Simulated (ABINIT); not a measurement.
An input for ABINIT 10.8.3.22 (patched build) (TaAgO3 (Pm-3m)):

```
acell 3*1.0 Angstrom
rprim 
  3.999370000000 0.000000000000 0.000000000000
  0.000000000000 3.999370000000 0.000000000000
  0.000000000000 0.000000000000 3.999370000000
ntypat 3
znucl 73 47 8
natom 5
typat 1 2 3 3 3
xred 
  0.000000000000 0.000000000000 0.000000000000
  0.500000000000 0.500000000000 0.500000000000
  0.000000000000 0.000000000000 0.500000000000
  0.000000000000 0.500000000000 0.000000000000
  0.500000000000 0.000000000000 0.000000000000
pp_dirpath "pseudos"
pseudos "Ta.upf, Ag.upf, O.upf"
ecut 37
iscf -2
irdden 1
kptopt 0
nkpt 50
kpt 
  0.00000000 0.00000000 0.00000000
  0.00000000 0.06250000 0.00000000
  0.00000000 0.12500000 0.00000000
  0.00000000 0.18750000 0.00000000
  0.00000000 0.25000000 0.00000000
  0.00000000 0.31250000 0.00000000
  0.00000000 0.37500000 0.00000000
  0.00000000 0.43750000 0.00000000
  0.00000000 0.50000000 0.00000000
  0.06250000 0.50000000 0.00000000
  0.12500000 0.50000000 0.00000000
  0.18750000 0.50000000 0.00000000
  0.25000000 0.50000000 0.00000000
  0.31250000 0.50000000 0.00000000
  0.37500000 0.50000000 0.00000000
  0.43750000 0.50000000 0.00000000
  0.50000000 0.50000000 0.00000000
  0.43750000 0.43750000 0.00000000
  0.37500000 0.37500000 0.00000000
  0.31250000 0.31250000 0.00000000
  0.25000000 0.25000000 0.00000000
  0.18750000 0.18750000 0.00000000
  0.12500000 0.12500000 0.00000000
  0.06250000 0.06250000 0.00000000
  0.00000000 0.00000000 0.00000000
  0.06250000 0.06250000 0.06250000
  0.12500000 0.12500000 0.12500000
  0.18750000 0.18750000 0.18750000
  0.25000000 0.25000000 0.25000000
  0.31250000 0.31250000 0.31250000
  0.37500000 0.37500000 0.37500000
  0.43750000 0.43750000 0.43750000
  0.50000000 0.50000000 0.50000000
  0.43750000 0.50000000 0.43750000
  0.37500000 0.50000000 0.37500000
  0.31250000 0.50000000 0.31250000
  0.25000000 0.50000000 0.25000000
  0.18750000 0.50000000 0.18750000
  0.12500000 0.50000000 0.12500000
  0.06250000 0.50000000 0.06250000
  0.00000000 0.50000000 0.00000000
  0.50000000 0.50000000 0.50000000
  0.50000000 0.50000000 0.43750000
  0.50000000 0.50000000 0.37500000
  0.50000000 0.50000000 0.31250000
  0.50000000 0.50000000 0.25000000
  0.50000000 0.50000000 0.18750000
  0.50000000 0.50000000 0.12500000
  0.50000000 0.50000000 0.06250000
  0.50000000 0.50000000 0.00000000
istwfk *1
nband 32
nbdbuf 2
tolwfr 1e-08
nstep 40
prtwf 0
prtvol 0
indata_prefix "in"
outdata_prefix "out"
tmpdata_prefix "tmp"
```

```sh
abinit run.abi > log
```

**Question.** How long will it take on 1 MPI rank of Arm Neoverse V1, shared host, and how much memory?

It took 2.7 min; on shared hardware allow 80 s to 5.3 min. Peak host memory was 0.18 GiB.

[Paths, hosts, dates, memory and timing lines, banners, echoed tables and standing remarks are left out of the program output.]

[Logs are printed without paths, hosts, clocks, repeated set-up lines and the standing remarks that a program may print on its own settings, such as how far it seeks lower states.]

[Runs of the session that timed out or met a known fault of the program may be left out.]

[Hosts, paths, dates, database ids (printed as entryN), source tags and the programs' standing remarks are cut or masked in the printed files.]

[G0W0 gaps are taken among the corrected bands and points alone; a level outside them can change the order at an edge.]

[Where the unnamed code stands beside ABINIT at settings called matched, ABINIT's density can come from a denser mesh and the files from another edition; pairs whose starting gaps differed by over 0.03 eV were left out, so agreement reads better than it is.]
